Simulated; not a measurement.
# Angle-resolved view of the (110) face of bcc Na (6-atom slab), part 3 of 3

How far below the vacuum do the levels of the (110) face of bcc Na (6-atom slab) lie, and where along the normal do they sit?

DFT, PBEsol, plane-wave PAW, default files, scalar-relativistic.

So far, work function, upper face (eV): step 2 (relaxation) 2.78; step 3 (bands by layer) 2.78.

## (4) Before relaxation

The unrelaxed cell shows how much of the result comes from relaxation.

File input.yaml:

```yaml
crystal:
  lattice:
    - [3.708320779, 0.0, 0.0]
    - [-4.9444277053, 3.4962383595, 0.0]
    - [0.0, 0.0, 28.1391561852]
  atoms:
    - { symbol: Na, position: [1.0, 1.0, 0.769005156] }
    - { symbol: Na, position: [1.0, 0.5, 0.661403093] }
    - { symbol: Na, position: [1.0, 1.0, 0.553801031] }
    - { symbol: Na, position: [1.0, 0.5, 0.446198969] }
    - { symbol: Na, position: [1.0, 1.0, 0.338596907] }
    - { symbol: Na, position: [1.0, 0.5, 0.230994844] }
kpoints:
  mp_grid: { grid: [18, 18, 1] }
scf:
  occupations: { method: fermi_dirac, width: 0.05 }
  n_extra_bands: 14
hamiltonian:
  xc: pbesol
  pseudopotentials: { kind: paw }
output:
  forces: true
  write_potential: true
  volumetric_format: []
  efg: { contact_densities: true }
  dos:
    projected: true
    de: 0.05
    e_range: [-30, 12]
    method: { smearing: { sigma: 0.15, scheme: gaussian } }
  eigenstates:
    kpoints:
      - [0.5, 0.0, 0.0]
      - [0.45833333, 0.0, 0.0]
      - [0.41666667, 0.0, 0.0]
      - [0.375, 0.0, 0.0]
      - [0.33333333, 0.0, 0.0]
      - [0.29166667, 0.0, 0.0]
      # [... 32 more points ...]
      - [0.05, 0.05, 0.0]
      - [0.025, 0.025, 0.0]
    e_range: [-8.0, 4.0]
    unfold:
      supercell_matrix: [[1, 0, 0], [0, 1, 0], [0, 0, 1]]
      layers:
        axis: 3
        edges: [0.088844, 0.284796, 0.446198, 0.553802, 0.715204, 0.911156]
```

Command:

```
$ dft run input.yaml --threads 4 --pin off --max-ram 10240MiB --backend cpu --events-out ev --progress --plain --runs-dir out
```

Numbers of over 12 decimals in the logs are rounded to 6 here.

Log:

```text
[...]
Crystal: 6 atoms, lattice volume = 364.829 Å³
Basis set: ecut = 420 eV, 7143 PW (Γ), exchange–correlation on 50×90×384 points (8 copies of the dense FFT grid, shifted against one another)
Bands: 41, of which v1, the nominal top of the filled ones, is band 27 counted from 1 (26 counted from 0)
Symmetry: 8 space group operations
[...]
k-points: 91 of 324
[...]
SCF iter   1: F=—  HF=-8854.903721 eV  |F-HF|=—  |Δ(HF+E_count)|=         —  Δρ=2.57e-3  dr2=1.53e0  ethr=1.77e-3  ⟨swp⟩=10.1  Hψ=20913  notcnv=0  defer=188
[...]
SCF iter   6: F=-8854.827817 eV  HF=-8854.827817 eV  |F-HF|=1.52e-8  |Δ(HF+E_count)|=   1.22e-7  Δρ=1.97e-6  dr2=3.83e-8  ethr=1.85e-10  ⟨swp⟩=17.7  Hψ=28129  notcnv=0
SCF 1 converged in 6 iterations: F = -8854.827817 eV  dr2 = 3.83e-8
[...]
SCF converged after 6 iterations
Free energy (F): -8854.827817 eV
[...]
Internal energy: -8854.800314 eV  (E = F + TS)
E sigma→0 (E₀):  -8854.814065 eV
Entropy (-TS):   -0.027503 eV (-4.584 meV/atom)
Fermi energy:    0.020932 eV
[...]
--- Forces (eV/Å), atoms counted from 1 ---
  atom   1  Na     0.00000000    -0.00000000    -0.06566374
  atom   2  Na     0.00000000     0.00000000     0.01365523
  atom   3  Na     0.00000000     0.00000000     0.00115859
  atom   4  Na     0.00000000    -0.00000000    -0.00115859
  atom   5  Na     0.00000000    -0.00000000    -0.01365523
  atom   6  Na     0.00000000     0.00000000     0.06566374
  max |Σ_I F_I| component: 1.01e-28 eV/Å
[...]
atom   1  Na V_zz =    +0.385886   η = 0.1290   by run symmetry: allowed
            electrostatic potential = -969.296462 V   contact ρ = 5878.478436 e/Å³
  atom   2  Na V_zz =    -0.021623   η = 0.0278   by run symmetry: allowed
            electrostatic potential = -969.519415 V   contact ρ = 5878.201211 e/Å³
  atom   3  Na V_zz =    -0.050176   η = 0.1778   by run symmetry: allowed
            electrostatic potential = -969.528945 V   contact ρ = 5878.189979 e/Å³
  atom   4  Na V_zz =    -0.050176   η = 0.1778   by run symmetry: allowed
            electrostatic potential = -969.528945 V   contact ρ = 5878.189979 e/Å³
  atom   5  Na V_zz =    -0.021623   η = 0.0278   by run symmetry: allowed
            electrostatic potential = -969.519415 V   contact ρ = 5878.201211 e/Å³
  atom   6  Na V_zz =    +0.385886   η = 0.1290   by run symmetry: allowed
            electrostatic potential = -969.296462 V   contact ρ = 5878.478436 e/Å³
--- Band table (eV; the first three rows and the last of 91) ---
  k-point 0: bands = [... 23 lower, -24.8201, -3.0444, -2.7828, -2.3355, -1.7113, -0.9308, -0.0402, 0.7160, ... 10 higher]
  k-point 1: bands = [... 23 lower, -24.8205, -3.0053, -2.7439, -2.2968, -1.6730, -0.8929, -0.0028, 0.7518, ... 10 higher]
  k-point 2: bands = [... 23 lower, -24.8210, -2.8883, -2.6273, -2.1810, -1.5581, -0.7792, 0.1094, 0.8592, ... 10 higher]
  k-point 90: bands = [... 23 lower, -24.8212, 0.8308, 1.0632, 1.2765, 1.4690, 1.5403, 1.9827, 2.0479, ... 10 higher]
```

The job ended after 15 s (4 threads of Intel Xeon Platinum 8488C (Sapphire Rapids), shared host; peak memory 1.4 GiB).

Numbers from this step:

| Quantity | Value |
| --- | --- |
| free energy | -8854.8278 eV |
| energy at zero smearing | -8854.8141 eV |
| smearing term TS | 0.02750 eV |
| Fermi energy | 0.02093 eV |
| DOS at the Fermi level | 3.256 states/eV/cell |
| work function, upper face | 2.827 eV |
| work function, lower face | 2.827 eV |

A(k,E), total over k along the path and E. Zero: Fermi level.

Ten even steps from '0' (0.00 eV⁻¹) to '9' (7.05 eV⁻¹), each cell a mean:
```
346732000233532200644321001334
364512222233135322333422222242
569320222024444112244101221144
776111000114442210334110000134
532212212123233112163212112123
001221111212752111243111111115
000311222112642222323211221125
000221101123023223302211002122
000122121121003333000321221220
000032212220000110000222222210
000013212320000000000032112300
000002333300000000000013333100
000000232000000000000001331000
000000000000000000000000000000
000000000000000000000000000000
000000000000000000000000000000
000000000000000000000000000000
000000000000000000000000000000
000000000000000000000000000000
000000000000000000000000000000
000000000000000000000000000000
000000000000000000000000000000
```
Columns: k along the path (Å⁻¹) from 0 to 5.53 (not evenly spaced); rows upwards: E (eV) from -7.7 to 3.18.

Peaks of A(k,E) at the labelled points: for each region the eleven nearest the zero at most, each over 6 % of that point's highest, and the highest may be left out; weight and spread sum the levels within three half widths or 0.3 eV, so near peaks share levels. Peaks of the spectral function, the first 40 of 96 rows:

```
point  weight on  E (eV)  A (1/eV)  weight near the peak  rms spread of levels (eV)
(½,0)      total    0.82     4.679                     2                      0.116
(½,0)      total    1.04     5.228                     3                      0.182
(½,0)      total    1.26     5.652                     4                      0.185
(½,0)      total    1.48     7.511                     3                      0.111
(½,0)      total       2     7.243                     2                      0.033
(½,0)      total    2.56     4.799                     2                      0.106
(½,0)      total    2.76      4.74                     2                      0.106
(½,0)        top    0.82     0.351                  0.23                      0.101
(½,0)        top    1.04     0.806                 0.284                       0.14
(½,0)        top    1.46     1.461                 0.457                      0.079
(½,0)        top       2     1.667                 0.466                      0.033
(½,0)        top    2.56     1.088                 0.432                      0.106
(½,0)        top    2.76     0.966                 0.432                      0.106
(½,0)     middle    0.82     1.166                 0.298                      0.057
(½,0)     middle    1.26     1.368                 0.581                      0.112
(½,0)     middle    1.44     1.288                 0.563                      0.099
(½,0)     middle    1.96      1.27                 0.331                      0.026
(½,0)     middle    2.58     0.404                 0.265                       0.09
(½,0)     middle    2.78      0.87                 0.265                       0.09
    Γ      total   -3.06     4.393                     2                      0.131
    Γ      total    -2.8     4.466                     2                      0.131
    Γ      total   -2.36     4.235                     1                          0
    Γ      total   -1.74     4.104                     1                          0
    Γ      total   -0.96     4.054                     1                          0
    Γ      total   -0.06     4.089                     1                          0
    Γ      total     0.7     4.062                     1                          0
    Γ      total    1.86     4.113                     1                          0
    Γ      total    2.32     4.114                     1                          0
    Γ        top   -3.06     0.306                 0.228                      0.114
    Γ        top    -2.8     0.736                 0.228                      0.114
    Γ        top   -2.36     1.002                 0.241                          0
    Γ        top   -1.74     0.964                 0.236                          0
    Γ        top   -0.96     0.841                 0.207                          0
    Γ        top   -0.06     0.974                 0.239                          0
    Γ        top     0.7     1.001                 0.247                          0
    Γ        top    1.86     1.017                  0.25                          0
    Γ        top    2.32     0.676                 0.161                          0
    Γ     middle   -3.06     1.138                 0.299                      0.061
    Γ     middle   -2.36     1.052                 0.259                          0
    Γ     middle   -1.74     0.277                 0.062                          0
```

The DOS has structure finer than the step of the table below, so its rows give means over 1 eV, whole bins alone (the curve runs from -27.1 to 3.92 eV). Peaks (eV: height): total -24.9: 93.5; Na 3s -0.1: 2.89; Na 2p -24.9: 93.5.

* holds the states left over by the projection beside any projected weight of its own. The DOS by E, zero at the Fermi level; means over each step; values in states/eV/cell:

```
E (eV)    total   Na 3s   Na 3p*    Na 2p
   -26  0.00264       0        0  0.00264
   -25     35.9  0.0148        0     35.9
   -24   0.0551  2.1e-5        0   0.0550
   -23        0       0        0        0
   -22        0       0        0        0
   -21        0       0        0        0
   -20        0       0        0        0
   -19        0       0        0        0
   -18        0       0        0        0
   -17        0       0        0        0
   -16        0       0        0        0
   -15        0       0        0        0
   -14        0       0        0        0
   -13        0       0        0        0
   -12        0       0        0        0
   -11        0       0        0        0
   -10        0       0        0        0
    -9        0       0        0        0
    -8        0       0        0        0
    -7        0       0        0        0
    -6        0       0        0        0
    -5        0       0        0        0
    -4        0       0        0        0
    -3    0.465   0.463  0.00201        0
    -2     1.65    1.63   0.0204        0
    -1     2.44    2.35   0.0877        0
     0     3.11    2.66    0.449        0
     1     3.78    1.83     1.95        0
     2     4.38    1.28     3.10        0
     3     4.97   0.576     4.39        0
```

Maxima picked by a test of local sharpness, so broad peaks and shoulders can be missing; peaks within 0.45 eV of a curve's cut are left out. Valence peaks, by row:

```
photon energy (eV)  binding energy (eV)  height (% of the maximum within 13 eV)  main shell  its share (%)
              21.2                  0.6                                     100       Na 3s          97.44
               150                25.05                                   80309       Na 2p            100
               150                  0.6                                     100       Na 3s          96.05
              1254                24.95                                   11970       Na 2p          99.99
              1254                  0.6                                     100       Na 3s          99.34
              1487                24.95                                   10196       Na 2p          99.99
              1487                  0.6                                     100       Na 3s          99.44
              5415                24.95                                    3017       Na 2p          99.97
              5415                  0.6                                     100       Na 3s          99.83
```

The planar mean, electrostatic potential oscillates, so the rows of the table below give means over windows of 3 Å about each position, cut where the curve ends. Its maxima inside the range that stand out by 2 % of the span (Å: eV): 8.1: 1.95, 11.0: 1.95, 14.1: 1.96, 17.1: 1.95, 20.1: 1.95. Its minima: 6.4: -5.86, 9.5: -5.79, 12.6: -5.73, 15.5: -5.73, 18.6: -5.79, 21.7: -5.86.

From the Fermi level. Planar mean, electrostatic potential against z; means over each step:

```
z (Å)  planar mean, electrostatic potential (eV)
 1.50                                       2.82
 4.50                                       1.92
 7.50                                     -0.777
10.50                                     -0.724
13.50                                     -0.732
16.50                                     -0.730
19.50                                     -0.741
22.50                                     -0.580
25.50                                       2.79
```

Spectra as before, but with a recipe of its own (widths, and in some runs the light), which changes peak heights and what is resolved: Gaussian 0.45 eV, Lorentzian 0.1 eV plus 0 times the binding energy, unpolarised light, analyser at 54.7°, emission 75° from the normal, Fermi edge at 20 K; some photon energies differ too.

Levels are drawn here with a half width of 0.08 eV, so heights of A(k,E) don't compare between steps with other widths.

The two runs compared:

```
                               quantity  this run  base run  difference
         work function, upper face (eV)    2.8273    2.7778      0.0495
         work function, lower face (eV)    2.8273    2.7778      0.0495
DOS at the Fermi level (states/eV/cell)    3.2563    2.9571       0.299
```

One result that differs is the work function, upper face, 2.83 eV against 2.78 eV.

## (5) Other settings

This step: DFT, PBEsol, plane-wave PAW, default files, scalar-relativistic; changed: basis.ecutwfc = "550 eV", basis.ecutrho_ratio = 4, basis.xc_grid = 3.

Some settings are changed to see whether the read-outs move.

File input.yaml:

```yaml
crystal:
  lattice:
    - [3.708320779, 0.0, 0.0]
    - [-4.9444277053, 3.4962383595, 0.0]
    - [0.0, 0.0, 28.1391561852]
  atoms:
    - { symbol: Na, position: [1.0, 1.0, 0.7557647094] }
    - { symbol: Na, position: [1.0, 0.5, 0.6557317095] }
    - { symbol: Na, position: [1.0, 1.0, 0.553801031] }
    - { symbol: Na, position: [1.0, 0.5, 0.446198969] }
    - { symbol: Na, position: [1.0, 1.0, 0.3442682905] }
    - { symbol: Na, position: [1.0, 0.5, 0.2442352906] }
kpoints:
  mp_grid: { grid: [18, 18, 1] }
scf:
  occupations: { method: fermi_dirac, width: 0.05 }
  n_extra_bands: 13
hamiltonian:
  xc: pbesol
  pseudopotentials: { kind: paw }
output:
  forces: true
  write_potential: true
  volumetric_format: []
  dos:
    projected: true
    de: 0.05
    e_range: [-30, 12]
    method: { smearing: { sigma: 0.15, scheme: gaussian } }
basis:
  ecutwfc: "550 eV"
  ecutrho_ratio: 4
  xc_grid: 3
```

Log:

```text
[...]
Crystal: 6 atoms, lattice volume = 364.829 Å³
Basis set: ecut = 550 eV, 10673 PW (Γ), exchange–correlation on 90×144×648 points (27 copies of the dense FFT grid, shifted against one another)
Bands: 40, of which v1, the nominal top of the filled ones, is band 27 counted from 1 (26 counted from 0)
Symmetry: 8 space group operations
[...]
k-points: 91 of 324
[...]
SCF iter   1: F=—  HF=-8854.903326 eV  |F-HF|=—  |Δ(HF+E_count)|=         —  Δρ=2.36e-3  dr2=9.61e-1  ethr=1.77e-3  ⟨swp⟩=9.8  Hψ=20444  notcnv=0  defer=185
[...]
SCF iter   7: F=-8854.851975 eV  HF=-8854.851975 eV  |F-HF|=6.78e-9  |Δ(HF+E_count)|=   1.36e-8  Δρ=1.31e-6  dr2=6.80e-9  ethr=1.65e-10  ⟨swp⟩=7.0  Hψ=21205  notcnv=0
SCF 1 converged in 7 iterations: F = -8854.851975 eV  dr2 = 6.80e-9
[...]
SCF converged after 7 iterations
Free energy (F): -8854.851975 eV
[...]
Internal energy: -8854.827595 eV  (E = F + TS)
E sigma→0 (E₀):  -8854.839785 eV
Entropy (-TS):   -0.024380 eV (-4.063 meV/atom)
Fermi energy:    0.031930 eV
[...]
--- Forces (eV/Å), atoms counted from 1 ---
  atom   1  Na     0.00000000     0.00000000     0.00548288
  atom   2  Na     0.00000000    -0.00000000    -0.00293007
  atom   3  Na     0.00000000    -0.00000000    -0.05133024
  atom   4  Na     0.00000000     0.00000000     0.05133024
  atom   5  Na     0.00000000     0.00000000     0.00293007
  atom   6  Na     0.00000000    -0.00000000    -0.00548288
  max |Σ_I F_I| component: 3.47e-18 eV/Å
--- Band table (eV; the first three rows and the last of 91) ---
  k-point 0: bands = [... 23 lower, -24.7642, -3.1163, -2.8674, -2.3402, -1.6764, -0.8153, 0.0999, 0.8755, ... 9 higher]
  k-point 1: bands = [... 23 lower, -24.7646, -3.0772, -2.8285, -2.3016, -1.6381, -0.7776, 0.1372, 0.9112, ... 9 higher]
  k-point 2: bands = [... 23 lower, -24.7655, -2.9600, -2.7118, -2.1858, -1.5234, -0.6644, 0.2487, 1.0183, ... 9 higher]
  k-point 90: bands = [... 23 lower, -24.7767, 0.7535, 0.9677, 1.2105, 1.4525, 1.4644, 1.9783, 2.0649, ... 9 higher]
```

The job ended after 21 s (4 threads; peak memory 2.1 GiB; 81 s of CPU time).

Numbers from this step:

```yaml
free_energy: -8854.8520 eV
energy_at_zero_smearing: -8854.8398 eV
smearing_term_ts: 0.02438 eV
fermi_energy: 0.03193 eV
dos_at_the_fermi_level: 2.957 states/eV/cell
work_function_upper_face: 2.778 eV
work_function_lower_face: 2.778 eV
```

Maxima picked by a test of local sharpness, so broad peaks and shoulders can be missing; peaks within 0.45 eV of a curve's cut are left out. Valence peaks, by row:

```
photon energy (eV)  binding energy (eV)  height (% of the maximum within 13 eV)  main shell  its share (%)
              21.2                 0.65                                     100       Na 3s          97.71
              21.2                 0.35                                   98.75       Na 3s          96.59
              40.8                24.95                                   12014       Na 2p            100
              40.8                 0.65                                     100       Na 3s          92.57
              1487                 24.9                                    4631       Na 2p          99.99
              1487                 0.65                                     100       Na 3s          98.09
              5415                 24.9                                    1317       Na 2p          99.97
              5415                 0.65                                     100       Na 3s          99.46
              9252                 24.9                                     778       Na 2p          99.94
              9252                 0.65                                     100       Na 3s          99.68
```

Spectra as before, but with a recipe of its own (widths, and in some runs the light), which changes peak heights and what is resolved: Gaussian 0.15 eV, Lorentzian 0.1 eV plus 0.03 times the binding energy, unpolarised light, analyser at 60°, emission 30° from the normal, Fermi edge at 77 K; some photon energies differ too.

Side by side:

```
                               quantity  this run  base run  difference
         work function, upper face (eV)    2.7777    2.7778     -1.0e-4
         work function, lower face (eV)    2.7777    2.7778     -1.0e-4
DOS at the Fermi level (states/eV/cell)    2.9572    2.9571      1.0e-4
```

The work function move by 0.00 eV at most against the base run, so this change doesn't matter for them.

## (6) What came out

```
work function : 2.78 eV
```

The Fermi level of the (110) face of bcc Na (6-atom slab) lies 2.78 eV below the vacuum. These regions are too coarse for a count of the upper face's surface states. At 21.2 eV the valence spectrum has its highest listed peak within 10.8 eV at 0.6 eV (Na 3s). At 1486.7 eV the valence spectrum has its highest listed peak within 13 eV at 0.6 eV (Na 3s), and the deeper Na 2p line at 24.9 eV is higher still (without the spin–orbit splitting that a measurement shows). The shell named is the one with most of the intensity, cross sections included, not always the one with most states there. In the main run, from 1486.7 eV towards hard X-rays the Na 3s share grows by 27 points, as its cross section falls more slowly with photon energy than those of the shells it gains on. With the starting positions, the work function moves from 2.78 to 2.83 eV. Small or evenly spaced maxima in the DOS and spectra can be ripples of the k-mesh or the slab's few quantum-well levels.

[Logs are printed without paths, hosts, clocks, repeated set-up lines and the standing remarks that a program may print on its own settings, such as how far it seeks lower states.]

[Hosts, paths, dates, database ids (printed as entryN), source tags and the programs' standing remarks are cut or masked in the printed files.]

[Maps of the electrostatic potential energy from the program leave out the sawtooth potential of an applied field or a dipole correction, so their vacuum need not be flat; work functions include it.]
